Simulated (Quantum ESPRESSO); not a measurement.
# Dielectric function and optical constants of K2S, part 3 of 3

Wanted: where K2S starts to absorb, how strongly, and its refractive index.

Quantum ESPRESSO 7.5; DFT, PBE, plane waves with norm-conserving potentials (PseudoDojo), scalar-relativistic, independent-particle optical response without local fields and without the non-local commutator.

So far. Step 2 (Ground state): There is a gap, 2.41 eV on this mesh (points off the mesh can give less), so no carriers' term is needed.

**5. Dielectric function**

With the density converged, the vertical transitions are summed over the zone.

This step: DFT, PBE, plane waves with norm-conserving potentials (PseudoDojo), scalar-relativistic, independent-particle optical response without local fields and without the non-local commutator (Quantum ESPRESSO 7.5).

Contents of epsilon.in:

```
&inputpp
  prefix = 'x'
  outdir = './tmp'
  calculation = 'eps'
/
&energy_grid
  smeartype = 'gauss'
  intersmear = 0.2
  wmin = 0.0
  wmax = 22
  nw = 500
/
```

Launch:

```
> mpirun -n 4 epsilon.x -nk 4 -in epsilon.in
```

What it wrote:

```text
[banner, memory and clock lines left out]

     Broadcasting variables...

     IMPORTANT: XC functional enforced from input :
     Exchange-correlation= PBE
                           (   1   4   3   4   0   0   0)
     Any further DFT definition will be discarded

     G-vector sticks info

     Fermi energy [eV] is:  2.71344
     The system is a dielectric...
     metallic system: redefining wmin =     0.000000

     Performing eps calculation...

     xx,yy,zz plasmon frequences [eV] are:    15.386603682   15.386604050   15.386604032
```

Wall time 2.4 s (4 MPI ranks of Arm Neoverse V2, shared host); peak memory 0.06 GiB; 9.3 s of CPU time.

Read-outs, printed or worked out from the files:

| Quantity | Value |
| --- | --- |
| electronic dielectric constant ε∞, mean over x, y and z (by symmetry where fewer were run) | 3.963 |
| main peak of Im epsilon, first axis | 5.596 eV |
| centre of weight of the strongest loss peak in the window | 9.768 eV |

Some rows of epsi_x.dat:

```text
# energy grid [eV]     epsi_x  epsi_y  epsi_z
#
    0.176352705    0.003364726    0.003364726    0.003364726
    1.234468938    0.028559640    0.028559641    0.028559641
    2.292585170    0.124527860    0.124527863    0.124527863
    3.350701403    1.575601977    1.575601981    1.575601981
    4.408817635    3.464399756    3.464399761    3.464399761
    5.466933868    5.904185156    5.904185163    5.904185163
    6.525050100    2.770733737    2.770733745    2.770733745
    7.583166333    2.428219755    2.428219765    2.428219765
    8.641282565    3.675137053    3.675137066    3.675137065
    9.699398798    0.939030128    0.939030143    0.939030142
   10.757515030    0.446229345    0.446229363    0.446229362
   11.815631263    1.769097821    1.769097842    1.769097841
   12.873747495    1.138707713    1.138707739    1.138707738
   13.931863727    0.539518606    0.539518637    0.539518636
   14.989979960    0.373657279    0.373657317    0.373657315
   16.048096192    0.272675675    0.272675722    0.272675720
   17.106212425    0.441269264    0.441269324    0.441269322
   18.164328657    2.156050085    2.156050163    2.156050160
   19.222444890    1.340237458    1.340237565    1.340237560
   20.280561122    2.507070330    2.507070483    2.507070475
   21.338677355    1.701508779    1.701509015    1.701509002
```

The Im ε, any direction has structure finer than the step of the table below, so its rows give means over 1 eV, whole bins alone (the curve runs from 0 to 22 eV). Peaks (eV: height): 4.3: 4.81, 5.6: 6.02, 8.5: 4.47, 11.9: 1.77, 18.1: 2.30, 20.9: 3.50.

Values under the direct gap are tails of Lorentzian lines. Im ε, any direction against photon energy; means over each step:

```
photon energy (eV)  Im ε, any direction
                 1               0.0224
                 2               0.0913
                 3                 1.05
                 4                 3.29
                 5                 2.29
                 6                 4.76
                 7                 2.09
                 8                 3.20
                 9                 2.23
                10                0.708
                11                0.698
                12                 1.45
                13                 1.15
                14                0.579
                15                0.390
                16                0.329
                17                0.578
                18                 1.58
                19                 1.62
                20                 2.21
                21                 2.58
```

The Re ε, any direction by photon energy:

photon energy (eV), Re ε, any direction and a bar from the least value:
```
      0.0       3.96 ######################
      0.5       3.99 ######################
      1.0       4.06 ######################
      1.5       4.21 #######################
      2.0       4.48 ########################
      2.5       5.05 ###########################
      3.0       5.02 ##########################
      3.5       5.84 ##############################
      4.0       5.00 ##########################
      4.5       2.01 ##############
      5.0       4.69 #########################
      5.5       4.59 #########################
      6.0       1.34 ###########
      6.5       0.33 ######
      7.0       1.68 ############
      7.5       2.03 ##############
      8.0       2.29 ###############
      8.5       0.32 ######
      9.0      -1.13 
      9.5       0.03 #####
     10.0       0.35 ######
     10.5       0.98 #########
     11.0       1.50 ###########
     11.5       1.66 ############
     12.0       0.79 ########
     12.5       0.99 #########
     13.0       0.94 #########
     13.5       0.59 #######
     14.0       0.87 #########
     14.5       1.02 #########
     15.0       1.19 ##########
     15.5       1.36 ###########
     16.0       1.67 ############
     16.5       2.02 ##############
     17.0       1.73 ############
     17.5       2.53 ################
     18.0       2.78 #################
     18.5       1.96 #############
     19.0       1.27 ##########
     19.5       2.14 ##############
     20.0       1.77 ############
     20.5       1.47 ###########
     21.0       0.18 ######
     21.5       0.39 #######
     22.0       0.88 #########
```

The loss function −Im 1/ε at q → 0, any direction has structure finer than the step of the table below, so its rows give means over 0.5 eV, whole bins alone (the curve runs from 0 to 22 eV). Peaks (eV: height): 4.54: 0.247, 6.83: 0.510, 9.96: 1.19, 13.62: 0.891, 18.96: 0.404, 21.43: 0.623.

Values under the direct gap are tails of Lorentzian lines. Loss function −Im 1/ε at q → 0, any direction against energy loss; means over each step:

energy loss (eV), loss function −Im 1/ε at q → 0, any direction and a bar:
```
      0.5       0.00 
      1.0       0.00 
      1.5       0.00 
      2.0       0.00 
      2.5       0.01 
      3.0       0.04 #
      3.5       0.06 ##
      4.0       0.09 ###
      4.5       0.19 ######
      5.0       0.05 ##
      5.5       0.10 ###
      6.0       0.20 ######
      6.5       0.33 ##########
      7.0       0.34 ##########
      7.5       0.24 #######
      8.0       0.23 #######
      8.5       0.24 #######
      9.0       0.44 #############
      9.5       0.98 ############################
     10.0       1.03 ##############################
     10.5       0.50 ##############
     11.0       0.21 ######
     11.5       0.28 ########
     12.0       0.47 ##############
     12.5       0.51 ###############
     13.0       0.56 ################
     13.5       0.76 ######################
     14.0       0.52 ###############
     14.5       0.38 ###########
     15.0       0.25 #######
     15.5       0.15 ####
     16.0       0.10 ###
     16.5       0.14 ####
     17.0       0.16 #####
     17.5       0.08 ##
     18.0       0.18 #####
     18.5       0.27 ########
     19.0       0.37 ###########
     19.5       0.23 #######
     20.0       0.26 #######
     20.5       0.30 #########
     21.0       0.32 #########
     21.5       0.55 ################
```

Table of refractive index n and extinction k by photon energy:

| photon energy (eV) | n | k |
| --- | --- | --- |
| 0.0 | 1.99 | 0 |
| 0.5 | 2.00 | 0.00245 |
| 1.0 | 2.02 | 0.00534 |
| 1.5 | 2.05 | 0.00944 |
| 2.0 | 2.12 | 0.0172 |
| 2.5 | 2.25 | 0.0593 |
| 3.0 | 2.26 | 0.306 |
| 3.5 | 2.46 | 0.464 |
| 4.0 | 2.40 | 0.876 |
| 4.5 | 1.65 | 0.842 |
| 5.0 | 2.18 | 0.238 |
| 5.5 | 2.46 | 1.21 |
| 6.0 | 1.78 | 1.35 |
| 6.5 | 1.27 | 1.14 |
| 7.0 | 1.41 | 0.555 |
| 7.5 | 1.59 | 0.712 |
| 8.0 | 1.73 | 0.841 |
| 8.5 | 1.54 | 1.43 |
| 9.0 | 0.742 | 1.30 |
| 9.5 | 0.700 | 0.681 |
| 10.0 | 0.742 | 0.444 |
| 10.5 | 1.02 | 0.239 |
| 11.0 | 1.24 | 0.173 |
| 11.5 | 1.41 | 0.566 |
| 12.0 | 1.13 | 0.696 |
| 12.5 | 1.14 | 0.551 |
| 13.0 | 1.12 | 0.566 |
| 13.5 | 0.923 | 0.508 |
| 14.0 | 0.975 | 0.277 |
| 14.5 | 1.05 | 0.284 |
| 15.0 | 1.11 | 0.170 |
| 15.5 | 1.17 | 0.111 |
| 16.0 | 1.30 | 0.105 |
| 16.5 | 1.44 | 0.240 |
| 17.0 | 1.33 | 0.214 |
| 17.5 | 1.60 | 0.149 |
| 18.0 | 1.77 | 0.600 |
| 18.5 | 1.56 | 0.697 |
| 19.0 | 1.27 | 0.573 |
| 19.5 | 1.51 | 0.390 |
| 20.0 | 1.57 | 0.828 |
| 20.5 | 1.44 | 0.778 |
| 21.0 | 1.32 | 1.25 |
| 21.5 | 1.00 | 0.783 |
| 22.0 | 1.27 | 0.857 |

The reflectivity at normal incidence, any direction has structure finer than the step of the table below, so its rows give means over 0.5 eV, whole bins alone (the curve runs from 0 to 22 eV). Peaks (eV: height): 4.28: 23.0, 5.64: 27.2, 8.99: 37.2, 11.95: 10.3, 18.08: 12.2, 21.16: 25.9.

The reflectivity at normal incidence, any direction by photon energy; means over each step:

```
photon energy (eV)  reflectivity at normal incidence, any direction (%)
               0.5                                                 11.1
               1.0                                                 11.4
               1.5                                                 11.9
               2.0                                                 12.9
               2.5                                                 14.7
               3.0                                                 16.2
               3.5                                                 17.9
               4.0                                                 20.8
               4.5                                                 14.8
               5.0                                                 14.5
               5.5                                                 26.2
               6.0                                                 25.6
               6.5                                                 20.9
               7.0                                                 9.88
               7.5                                                 12.8
               8.0                                                 15.9
               8.5                                                 26.8
               9.0                                                 32.6
               9.5                                                 18.0
              10.0                                                 7.96
              10.5                                                 1.93
              11.0                                                 2.09
              11.5                                                 6.94
              12.0                                                 8.67
              12.5                                                 6.74
              13.0                                                 6.80
              13.5                                                 6.00
              14.0                                                 1.94
              14.5                                                 1.52
              15.0                                                0.878
              15.5                                                 1.03
              16.0                                                 1.97
              16.5                                                 3.95
              17.0                                                 3.17
              17.5                                                 5.71
              18.0                                                 11.0
              18.5                                                 10.7
              19.0                                                 8.21
              19.5                                                 7.37
              20.0                                                 12.9
              20.5                                                 13.6
              21.0                                                 22.7
              21.5                                                 15.0
```

From ε follow the optical constants at some laser and lamp lines:

```
wavelength (nm)     n      k  R (%)     1/α
           1550  2.01  0.004   11.2   30 µm
           1064  2.03  0.007   11.5   13 µm
            800  2.06  0.010   12.0  6.4 µm
            633  2.11  0.016   12.7  3.1 µm
            532  2.19  0.031   13.9  1.3 µm
            365  2.40  0.328   17.7   89 nm
            308  2.34  0.881   21.5   28 nm
```

Below the direct gap, k and the depth come from the tails of the Lorentzian lines, not from transitions.

Rows near the edge hang on the gap, which this functional as a rule makes too small, and phonon-assisted absorption is left out.

**6. Results**

* electronic dielectric constant ε∞, mean over x, y and z (by symmetry where fewer were run) (independent particles): 3.96
* main peak of Im epsilon, first axis: 5.60 eV
* centre of weight of the strongest loss peak in the window, first axis: 9.77 eV

**Reading.** At this level (PBE, independent particles) K2S has ε∞ = 3.96 and n = 2.01 at 1550 nm, and Im ε peaks at 5.6 eV. Distinct maxima of Im ε, read by a parabola through the highest points, lie at 3.99 eV (4.2), 4.29 eV (4.8), 5.60 eV (6.0) and 8.46 eV (4.5). Excitons and phonon-assisted transitions are missing, and so are local fields; PBE gaps are as a rule too small, which pulls the onset down and ε∞ up. epsilon.x leaves out the commutator of the non-local potential, so its intensities are off, as a rule too high. The sum runs over mesh points, so small or evenly spaced maxima can still be ripples of the mesh.

[Machine, clock, banner and «Message from routine» lines are left out of the logs.]

[Logs are printed without paths, hosts, clocks, repeated set-up lines and the standing remarks that a program may print on its own settings, such as how far it seeks lower states.]

[Hosts, paths, dates, database ids (printed as entryN), source tags and the programs' standing remarks are cut or masked in the printed files.]
